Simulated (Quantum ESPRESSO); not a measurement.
## GaAs (F-43m): functionals and potentials for phonons

How much do the vibrations of GaAs (F-43m) move from one level of theory to another?

Program: Quantum ESPRESSO 7.5. Level of theory: DFT LDA, scalar-relativistic, plane waves, PseudoDojo norm-conserving pseudopotentials. Results are calculated unless marked as measured.

This is a report of a sequence of runs, with most program output left out.

## 1. The structure

It takes space group F-43m (No. 216, cubic). The conventional cell has a = 5.654 Å, b = 5.654 Å, c = 5.654 Å, α = 90.00°, β = 90.00°, γ = 90.00°. Ga has 4 As at 2.45 Å nearest. Nearest to As lie 4 Ga at 2.45 Å. Farther neighbours are not listed.

## 2. A first look

Before anything dear is run, a loose run with smearing shows whether this is a metal and how far the cell is from rest.

probe.in

```
&control
   calculation = 'scf'
   prefix = 'x'
   outdir = './tmp'
   pseudo_dir = './pseudo'
   tprnfor = .true.
   tstress = .true.
   verbosity = 'high'
/
&system
   ibrav = 2
   celldm(1) = 10.68394459
   nat = 2
   ntyp = 2
   ecutwfc = 80.0
   occupations = 'smearing'
   smearing = 'gaussian'
   degauss = 0.01
/
&electrons
   conv_thr = 1.0d-07
   mixing_beta = 0.7
   electron_maxstep = 100
/
ATOMIC_SPECIES
 Ga     69.7230  Ga.upf
 As     74.9216  As.upf
ATOMIC_POSITIONS crystal
 Ga     0.000000000   0.000000000   0.000000000
 As     0.250000000   0.250000000   0.250000000
K_POINTS automatic
 6 6 6 0 0 0
```

Started as:

```
> OMP_NUM_THREADS=1 mpirun -n 4 pw.x -nk 4 -in probe.in > probe.out
```

Elapsed: 4.8 s, on 4 MPI ranks of Arm Neoverse V1, shared host; 19 s of CPU time.

This step gave:

* volume per atom: 22.59 Å³
* pressure: -2.109 GPa
* gap on the k-mesh: 0.2761 eV

A gap of 0.28 eV on this mesh is too small to trust, so smearing is kept; the start stands at -2.1 GPa.

## 3. Relaxation

The relaxation runs at a cutoff a fifth above that of the response, since stress converges more slowly with the basis than frequencies do. Forces and stress are brought to rest with tight thresholds.

relax.in

```
&control
   calculation = 'vc-relax'
   prefix = 'x'
   outdir = './tmp'
   pseudo_dir = './pseudo'
   tprnfor = .true.
   tstress = .true.
   forc_conv_thr = 2.0d-05
   etot_conv_thr = 1.0d-07
   nstep = 40
/
&system
   ibrav = 2
   celldm(1) = 10.68394459
   nat = 2
   ntyp = 2
   ecutwfc = 96
   occupations = 'smearing'
   smearing = 'gaussian'
   degauss = 0.002
/
&electrons
   conv_thr = 1.0d-11
   mixing_beta = 0.7
   electron_maxstep = 100
/
&ions
/
&cell
   press_conv_thr = 0.2
/
ATOMIC_SPECIES
 Ga     69.7230  Ga.upf
 As     74.9216  As.upf
ATOMIC_POSITIONS crystal
 Ga     0.000000000   0.000000000   0.000000000
 As     0.250000000   0.250000000   0.250000000
K_POINTS automatic
 8 8 8 0 0 0
```

Started as:

```
> OMP_NUM_THREADS=1 mpirun -n 4 pw.x -nk 4 -in relax.in > relax.out
```

It took 63 s on 4 MPI ranks.

The steps of the relaxation:

| step | energy less that of the first step (eV) | largest force (eV/Å) | pressure (GPa) | volume (Å³) |
| --- | --- | --- | --- | --- |
| 1 | 0.0000 | 0.0000 | -1.98 | 45.18 |
| 2 | -0.0047 | 0.0000 | -1.30 | 44.72 |
| 3 | -0.0079 | 0.0000 | -0.22 | 44.05 |
| 4 | -0.0080 | 0.0000 | 0.01 | 43.91 |
| 5 | -0.0080 | 0.0000 | 0.00 | 43.92 |
| 6 | -0.0079 | 0.0000 | 0.00 | 43.92 |

```
conventional cell, symmetrised  before  after  change
                         a (Å)   5.654  5.601  -0.9 %
                         b (Å)   5.654  5.601  -0.9 %
                         c (Å)   5.654  5.601  -0.9 %
              volume (Å³/atom)   22.59  21.96  -2.8 %
```

The relaxed structure:

```
Ga As
1.0
    -2.80029    0.00000    2.80029
     0.00000    2.80029    2.80029
    -2.80029    2.80029    0.00000
Ga As
1 1
Direct
  0.00000 0.00000 0.00000
  0.25000 0.25000 0.25000
```

The last row of the table of steps is pw.x's closing run on a basis chosen anew for the final cell, so its energy can jump.

Numbers from this step:

| Property | Result |
| --- | --- |
| volume per atom | 21.96 Å³ |
| pressure | -0.003000 GPa |
| gap on the k-mesh | 0.4929 eV |

The volume changes by -2.8 % from the cell with which this run began.

## 4. Self-consistent run for the response

The response is built on this ground state, so it is converged far tighter than an energy would need. Smearing stays on, as the first look found no gap above 0.3 eV.

scf.in

```
&control
   calculation = 'scf'
   prefix = 'x'
   outdir = './tmp'
   pseudo_dir = './pseudo'
   tprnfor = .true.
   tstress = .true.
/
&system
   ibrav = 2
   celldm(1) = 10.58355718
   nat = 2
   ntyp = 2
   ecutwfc = 80.0
   occupations = 'smearing'
   smearing = 'gaussian'
   degauss = 0.002
/
&electrons
   conv_thr = 1.0d-12
   mixing_beta = 0.7
   electron_maxstep = 100
/
ATOMIC_SPECIES
 Ga     69.7230  Ga.upf
 As     74.9216  As.upf
ATOMIC_POSITIONS crystal
 Ga     0.000000000   0.000000000   0.000000000
 As     0.250000000   0.250000000   0.250000000
K_POINTS automatic
 8 8 8 0 0 0
```

Started as:

```
> OMP_NUM_THREADS=1 mpirun -n 4 pw.x -nk 4 -in scf.in > scf.out
```

Wall time 12 s (4 MPI ranks).

Read from the output:

| Item | Value |
| --- | --- |
| pressure | -0.147 GPa |

The cell stands at -0.15 GPa, close enough for phonons.

## 5. Ground state

The smeared run left no partial occupations, so the cell has a gap; with fixed occupations the field response becomes possible.

scf.in: that of step 4 with these lines changed.

```diff
@@ -14,5 +14,4 @@
    ecutwfc = 80.0
-   occupations = 'smearing'
-   smearing = 'gaussian'
-   degauss = 0.002
+   occupations = 'fixed'
+   nbnd = 16
 /
```

Wall time 11 s (4 MPI ranks); 44 s of CPU time.

## 6. Zone-centre response

At q = 0 one unit cell holds all displacements; symmetry groups them into irreducible representations that are solved one by one. The response to a field gives ε∞ and the Born charges, which polar modes need.

ph.in

```
phonons
&inputph
   prefix = 'x'
   outdir = './tmp'
   fildyn = 'g.dyn'
   tr2_ph = 1.0d-18
   epsil = .true.
/
0.000000000000 0.000000000000 0.000000000000
```

Started as:

```
> OMP_NUM_THREADS=1 mpirun -n 4 ph.x -nk 4 -in ph.in > ph.out
```

Elapsed: 5.7 min, on 4 MPI ranks.

This step gave:

```yaml
miss_of_the_charge_sum_rule: 0.2996 e
largest_acoustic_frequency_at_the_zone_centre_before_the_sum_rule: -1.84 cm⁻¹
highest_optical_zone_centre_mode_no_lo_to_term: 269.4 cm⁻¹
lowest_optical_zone_centre_mode: 269.4 cm⁻¹
mean_high_frequency_dielectric_constant: 33.46
largest_born_charge_in_size_third_of_the_trace: 2.381 e
```

Born charge (rows field, columns displacement), before the sum rule (e), principal values of the symmetric part by kind of site:

| atom | atoms with these values | low | middle | high | mean |
| --- | --- | --- | --- | --- | --- |
| Ga1 | 1 | 2.08 | 2.08 | 2.08 | 2.08 |
| As2 | 1 | -2.38 | -2.38 | -2.38 | -2.38 |

In full for As2:

```
-2.38  0.00  0.00
 0.00 -2.38  0.00
 0.00  0.00 -2.38
```

High-frequency dielectric tensor:

```
33.46  0.00  0.00
 0.00 33.46  0.00
 0.00  0.00 33.46
```

The acoustic modes at Γ come out as far as 1.8 cm⁻¹ from zero, where they should vanish, a small numerical error; the Born charges miss their sum rule by 0.30 e, too much: mesh or cutoff is short for the field response.

## 7. Zone-centre analysis

A rigid shift of the crystal must cost nothing, but grids and finite bases break this; the acoustic sum rule is imposed before the matrix is diagonalised again. With Born charges the intensities follow, and the static dielectric tensor.

dynmat.in

```
&input
   fildyn = 'g.dyn'
   asr = 'simple'
   fileig = 'dynmat.eig'
   lperm = .true.
/
```

Started as:

```
> dynmat.x -in dynmat.in > dynmat.out
```

It took 0.45 s on 1 thread.

Numbers from this step:

| Quantity | Value |
| --- | --- |
| mean static dielectric constant | 35.59 |

Unit eigenvectors of the mass-weighted matrix after the sum rule; no LO-TO term. Modes at Γ, with each element's share of the kinetic energy:

```
mode  frequency (cm⁻¹)  symmetry  Ga %  As %
   1               0.0  acoustic    48    52
   2               0.0  acoustic    48    52
   3               0.0  acoustic    48    52
   4             269.4        T2    52    48
   5             269.4        T2    52    48
   6             269.4        T2    52    48
```

Displacements in mode 6 (269.4 cm⁻¹), the largest set to 1:
```
Ga1  1.00  0.00  0.00
As2 -0.93  0.00  0.00
```

Degenerate modes summed, no LO-TO term. Lines of the infrared spectrum (strongest = 100):

| position (cm⁻¹) | lines merged | label | IR intensity, relative |
| --- | --- | --- | --- |
| 269 | 3 | T2 | 100 |

Static dielectric tensor (ions relaxed, fixed cell):

```
35.59  0.00  0.00
 0.00 35.59  0.00
 0.00  0.00 35.59
```

The rule moves no optical mode by more than 0.1 cm⁻¹.

## 8. The LO-TO splitting (1 0 0)

A longitudinal polar mode sets up a macroscopic field that stiffens it; the term hangs on the direction from which q goes to zero.

dynmat.in

```
&input
   fildyn = 'g.dyn'
   asr = 'simple'
   fileig = 'dynmat.eig'
   q(1) = 1.0
   q(2) = 0.0
   q(3) = 0.0
/
```

Started as:

```
> dynmat.x -in dynmat.in > dynmat.out
```

Elapsed: 0.45 s, on 1 thread.

This step gave:

| Item | Value |
| --- | --- |
| highest mode moved by the LO-TO term | 277.8 cm⁻¹ |

Zone-centre frequencies as printed; negative means imaginary. Modes:

```csv
mode,frequency (cm⁻¹)
1,0
2,0
3,0
4,269.4
5,269.4
6,277.8
```

The field moves one mode, from 269 to 278 cm⁻¹; the others stay.

## 9. Relaxation, PBE, PseudoDojo NC

Each level has its own equilibrium cell, and frequencies belong to that cell.

The potential files change with the level, under the same file names as before.

This step: DFT PBE, scalar-relativistic, plane waves, PseudoDojo norm-conserving pseudopotentials (Quantum ESPRESSO 7.5).

relax.in: that of step 3 with these lines changed.

```diff
@@ -13,9 +13,8 @@
    ibrav = 2
-   celldm(1) = 10.68394459
+   celldm(1) = 10.58355718
    nat = 2
    ntyp = 2
-   ecutwfc = 96
-   occupations = 'smearing'
-   smearing = 'gaussian'
-   degauss = 0.002
+   ecutwfc = 101
+   occupations = 'fixed'
+   nbnd = 16
 /
@@ -38,2 +37,2 @@
 K_POINTS automatic
- 8 8 8 0 0 0
+ 6 6 6 0 0 0
```

Started as:

```
> OMP_NUM_THREADS=1 mpirun -n 4 pw.x -nk 4 -in relax.in > relax.out
```

Elapsed: 40 s, on 4 MPI ranks; 2.7 min of CPU time.

Relaxation path:

| step | energy less that of the first step (eV) | largest force (eV/Å) | pressure (GPa) | volume (Å³) |
| --- | --- | --- | --- | --- |
| 1 | 0.0000 | 0.0000 | 5.69 | 43.92 |
| 2 | -0.0360 | 0.0000 | 3.33 | 45.20 |
| 3 | -0.0555 | 0.0000 | 1.08 | 46.65 |
| 4 | -0.0581 | 0.0000 | 0.09 | 47.37 |
| 5 | -0.0582 | 0.0000 | 0.00 | 47.44 |
| 6 | -0.0582 | 0.0000 | 0.00 | 47.44 |
| 7 | -0.0583 | 0.0000 | 0.00 | 47.44 |

```
conventional cell, symmetrised  before  after  change
                         a (Å)   5.601  5.746  +2.6 %
                         b (Å)   5.601  5.746  +2.6 %
                         c (Å)   5.601  5.746  +2.6 %
              volume (Å³/atom)   21.96  23.72  +8.0 %
```

The relaxed structure:

```
Ga As
1.0
    -2.87316    0.00000    2.87316
     0.00000    2.87316    2.87316
    -2.87316    2.87316    0.00000
Ga As
1 1
Direct
  0.00000 0.00000 0.00000
  0.25000 0.25000 0.25000
```

This step gave:

| Property | Result |
| --- | --- |
| volume per atom | 23.72 Å³ |
| pressure | 0.004 GPa |
| gap on the k-mesh | 0.1530 eV |

The volume changes by +8.0 % from the cell with which this run began.

## 10. Ground state, PBE, PseudoDojo NC

scf.in: that of step 5 with these lines changed.

```diff
@@ -10,6 +10,6 @@
    ibrav = 2
-   celldm(1) = 10.58355718
+   celldm(1) = 10.85898206
    nat = 2
    ntyp = 2
-   ecutwfc = 80.0
+   ecutwfc = 84.0
    occupations = 'fixed'
```

Started as:

```
> OMP_NUM_THREADS=1 mpirun -n 4 pw.x -nk 4 -in scf.in > scf.out
```

Elapsed: 13 s, on 4 MPI ranks.

This step gave:

| Item | Value |
| --- | --- |
| pressure | 0.02200 GPa |
| gap on the k-mesh | 0.1555 eV |

## 11. Zone-centre response, PBE, PseudoDojo NC

It starts from a fresh copy of the ground state of step 10.

ph.in is that of step 6.

Started as:

```
> OMP_NUM_THREADS=1 mpirun -n 4 ph.x -nk 4 -in ph.in > ph.out
```

Elapsed: 6.8 min, on 4 MPI ranks; 27 min of CPU time.

This step gave:

* miss of the charge sum rule: 0.5514 e
* largest acoustic frequency at the zone centre before the sum rule: 1.6 cm⁻¹
* highest optical zone-centre mode (no LO-TO term): 252.8 cm⁻¹
* lowest optical zone-centre mode: 252.8 cm⁻¹
* mean high-frequency dielectric constant: 520.9
* largest Born charge in size (third of the trace): 3.332 e

Born charge (rows field, columns displacement), before the sum rule (e), principal values of the symmetric part by kind of site:

```
atom  atoms with these values    low  middle   high   mean
 Ga1                        1   2.78    2.78   2.78   2.78
 As2                        1  -3.33   -3.33  -3.33  -3.33
```

In full for Ga1:

```
2.78 0.00 0.00
0.00 2.78 0.00
0.00 0.00 2.78
```

The acoustic modes at Γ come out as far as 1.6 cm⁻¹ from zero, where they should vanish, a small numerical error; the Born charges miss their sum rule by 0.55 e, too much: mesh or cutoff is short for the field response.

## 12. Modes with the sum rule, PBE, PseudoDojo NC

dynmat.in

```
&input
   fildyn = 'g.dyn'
   asr = 'simple'
   fileig = 'dynmat.eig'
   lperm = .true.
/
```

Started as:

```
> dynmat.x -in dynmat.in > dynmat.out
```

It took 0.45 s on 1 thread.

This step gave:

```yaml
mean_static_dielectric_constant: 525.1
```

Unit eigenvectors of the mass-weighted matrix after the sum rule; no LO-TO term. The modes at Γ (shares of kinetic energy by element, %):

```
mode  frequency (cm⁻¹)  symmetry  Ga %  As %
   1               0.0  acoustic    48    52
   2               0.0  acoustic    48    52
   3               0.0  acoustic    48    52
   4             252.8        T2    52    48
   5             252.8        T2    52    48
   6             252.8        T2    52    48
```

With PBE and PseudoDojo NC the highest optical mode lies at 253 cm⁻¹, -6.2 % from the first level, in a cell 8.0 % larger.

## 13. A frozen mode, PBE, PseudoDojo NC

The atoms are moved along one mode, by 0.015 Å at most in any Cartesian component, and the restoring forces give its frequency without the response code: a check of the response kernel of this functional.

frozen.in

```
&control
   calculation = 'scf'
   prefix = 'x'
   outdir = './tmp'
   pseudo_dir = './pseudo'
   tprnfor = .true.
/
&system
   ibrav = 2
   celldm(1) = 10.85898206
   nat = 2
   ntyp = 2
   ecutwfc = 84.0
   occupations = 'fixed'
   nbnd = 16
/
&electrons
   conv_thr = 1.0d-11
   mixing_beta = 0.7
   electron_maxstep = 100
/
ATOMIC_SPECIES
 Ga     69.7230  Ga.upf
 As     74.9216  As.upf
ATOMIC_POSITIONS crystal
 Ga    -0.002610364   0.002610364   0.002610364
 As     0.252429300   0.247570700   0.247570700
K_POINTS automatic
 8 8 8 0 0 0
```

Started as:

```
> OMP_NUM_THREADS=1 mpirun -n 4 pw.x -nk 4 -in frozen.in > frozen.out
```

It took 36 s on 4 MPI ranks; 2.4 min of CPU time.

Numbers from this step:

```
gap on the k-mesh              : 0.07250 eV
frequency from the forces      : 252.7 cm⁻¹
frequency from linear response : 252.8 cm⁻¹
```

The forces give 252.7 cm⁻¹ against 252.8 cm⁻¹ from linear response after the sum rule.

## 14. Relaxing the cell and atoms, PBE+D3(BJ), GBRV ultrasoft

The potential files change with the level, under the same file names as before.

This step: DFT PBE+D3(BJ), scalar-relativistic, plane waves, GBRV ultrasoft pseudopotentials (Quantum ESPRESSO 7.5).

relax.in: that of step 9 with these lines changed.

```diff
@@ -16,5 +16,9 @@
    ntyp = 2
-   ecutwfc = 101
+   ecutwfc = 54
+   ecutrho = 324.0
    occupations = 'fixed'
-   nbnd = 16
+   nbnd = 14
+   vdw_corr = 'grimme-d3'
+   dftd3_version = 4
+   dftd3_threebody = .false.
 /
```

Started as:

```
> OMP_NUM_THREADS=1 mpirun -n 4 pw.x -nk 4 -in relax.in > relax.out
```

Elapsed: 26 s, on 4 MPI ranks; 1.7 min of CPU time.

The steps of the relaxation:

```
step  energy less that of the first step (eV)  largest force (eV/Å)  pressure (GPa)  volume (Å³)
   1                                   0.0000                0.0000            3.23        43.92
   2                                  -0.0116                0.0000            1.91        44.65
   3                                  -0.0179                0.0000            0.57        45.46
   4                                  -0.0185                0.0000            0.03        45.81
   5                                  -0.0185                0.0000            0.00        45.83
   6                                  -0.0194                0.0000            0.02        45.83
```

| conventional cell, symmetrised | before | after | change |
| --- | --- | --- | --- |
| a (Å) | 5.601 | 5.681 | +1.4 % |
| b (Å) | 5.601 | 5.681 | +1.4 % |
| c (Å) | 5.601 | 5.681 | +1.4 % |
| volume (Å³/atom) | 21.96 | 22.91 | +4.3 % |

Final coordinates:

```xyz
2
Lattice="-2.8403 0.0000 2.8403 0.0000 2.8403 2.8403 -2.8403 2.8403 0.0000" Properties=species:S:1:pos:R:3 pbc="T T T"
Ga    0.0000    0.0000    0.0000
As   -1.4201    1.4201    1.4201
```

This step gave:

- volume per atom: 22.91 Å³
- pressure: 0.02 GPa
- gap on the k-mesh: 0.4159 eV

The volume changes by +4.3 % from the cell with which this run began.

## 15. Ground state, PBE+D3(BJ), GBRV ultrasoft

scf.in: that of step 10 with these lines changed.

```diff
@@ -10,8 +10,12 @@
    ibrav = 2
-   celldm(1) = 10.85898206
+   celldm(1) = 10.73461945
    nat = 2
    ntyp = 2
-   ecutwfc = 84.0
+   ecutwfc = 45.0
+   ecutrho = 270.0
    occupations = 'fixed'
-   nbnd = 16
+   nbnd = 14
+   vdw_corr = 'grimme-d3'
+   dftd3_version = 4
+   dftd3_threebody = .false.
 /
```

Started as:

```
> OMP_NUM_THREADS=1 mpirun -n 4 pw.x -nk 4 -in scf.in > scf.out
```

The job ended after 9.4 s (4 MPI ranks).

Numbers from this step:

```
pressure          : -0.322 GPa
gap on the k-mesh : 0.4175 eV
```

## 16. Hessian of the dispersion term, PBE+D3(BJ), GBRV ultrasoft

The dispersion term is no part of the electronic response, so its second derivatives are made apart and read by ph.x.

d3hess.in

```
&input
   prefix = 'x'
   outdir = './tmp'
   step = 0.001
/
```

Started as:

```
> d3hess.x -in d3hess.in > d3hess.out
```

Run time: 2 s. Hardware: 1 thread.

## 17. Linear response at Γ, PBE+D3(BJ), GBRV ultrasoft

It starts from a fresh copy of the ground state of step 15.

ph.in is that of step 11.

Started as:

```
> OMP_NUM_THREADS=1 mpirun -n 4 ph.x -nk 4 -in ph.in > ph.out
```

The job ended after 2.9 min (4 MPI ranks).

Numbers from this step:

```yaml
miss_of_the_charge_sum_rule: 0.2929 e
largest_acoustic_frequency_at_the_zone_centre_before_the_sum_rule: -1.93 cm⁻¹
highest_optical_zone_centre_mode_no_lo_to_term: 264.5 cm⁻¹
lowest_optical_zone_centre_mode: 264.5 cm⁻¹
mean_high_frequency_dielectric_constant: 38.07
largest_born_charge_in_size_third_of_the_trace: 2.473 e
```

Born charge (rows field, columns displacement), before the sum rule (e), principal values of the symmetric part by kind of site:

| atom | atoms with these values | low | middle | high | mean |
| --- | --- | --- | --- | --- | --- |
| Ga1 | 1 | 2.18 | 2.18 | 2.18 | 2.18 |
| As2 | 1 | -2.47 | -2.47 | -2.47 | -2.47 |

In full for Ga1:

```
2.18 0.00 0.00
0.00 2.18 0.00
0.00 0.00 2.18
```

The acoustic modes at Γ come out as far as 1.9 cm⁻¹ from zero, where they should vanish, a small numerical error; the Born charges miss their sum rule by 0.29 e, too much: mesh or cutoff is short for the field response.

## 18. Zone-centre analysis, PBE+D3(BJ), GBRV ultrasoft

dynmat.in is that of step 12.

Started as:

```
> dynmat.x -in dynmat.in > dynmat.out
```

Wall time 0.45 s (1 thread).

Read from the output:

| Quantity | Value |
| --- | --- |
| mean static dielectric constant | 40.37 |

Unit eigenvectors of the mass-weighted matrix after the sum rule; no LO-TO term. Modes at Γ, with each element's share of the kinetic energy:

```
mode  frequency (cm⁻¹)  symmetry  Ga %  As %
   1               0.0  acoustic    48    52
   2               0.0  acoustic    48    52
   3               0.0  acoustic    48    52
   4             264.5        T2    52    48
   5             264.5        T2    52    48
   6             264.5        T2    52    48
```

With PBE+D3(BJ) and GBRV ultrasoft the highest optical mode lies at 264 cm⁻¹, -1.8 % from the first level, in a cell 4.3 % larger.

## 19. A frozen mode, PBE+D3(BJ), GBRV ultrasoft

frozen.in

```
&control
   calculation = 'scf'
   prefix = 'x'
   outdir = './tmp'
   pseudo_dir = './pseudo'
   tprnfor = .true.
/
&system
   ibrav = 2
   celldm(1) = 10.73461945
   nat = 2
   ntyp = 2
   ecutwfc = 45.0
   ecutrho = 270.0
   occupations = 'fixed'
   nbnd = 14
   vdw_corr = 'grimme-d3'
   dftd3_version = 4
   dftd3_threebody = .false.
/
&electrons
   conv_thr = 1.0d-11
   mixing_beta = 0.7
   electron_maxstep = 100
/
ATOMIC_SPECIES
 Ga     69.7230  Ga.upf
 As     74.9216  As.upf
ATOMIC_POSITIONS crystal
 Ga    -0.002640605   0.002640605  -0.002640605
 As     0.252457444   0.247542556   0.252457444
K_POINTS automatic
 8 8 8 0 0 0
```

Started as:

```
> OMP_NUM_THREADS=1 mpirun -n 4 pw.x -nk 4 -in frozen.in > frozen.out
```

It took 20 s on 4 MPI ranks; 79 s of CPU time.

This step gave:

```yaml
gap_on_the_k_mesh: 0.3319 eV
frequency_from_the_forces: 264.4 cm⁻¹
frequency_from_linear_response: 264.5 cm⁻¹
```

The forces give 264.4 cm⁻¹ against 264.5 cm⁻¹ from linear response after the sum rule.

[end of part 1 of 2]

[Host names and launcher messages were left out of these logs when they were recorded.]

[Logs are printed without paths, hosts, clocks, repeated set-up lines and the standing remarks that a program may print on its own settings, such as how far it seeks lower states.]

[Hosts, paths, dates, database ids (printed as entryN), source tags and the programs' standing remarks are cut or masked in the printed files.]
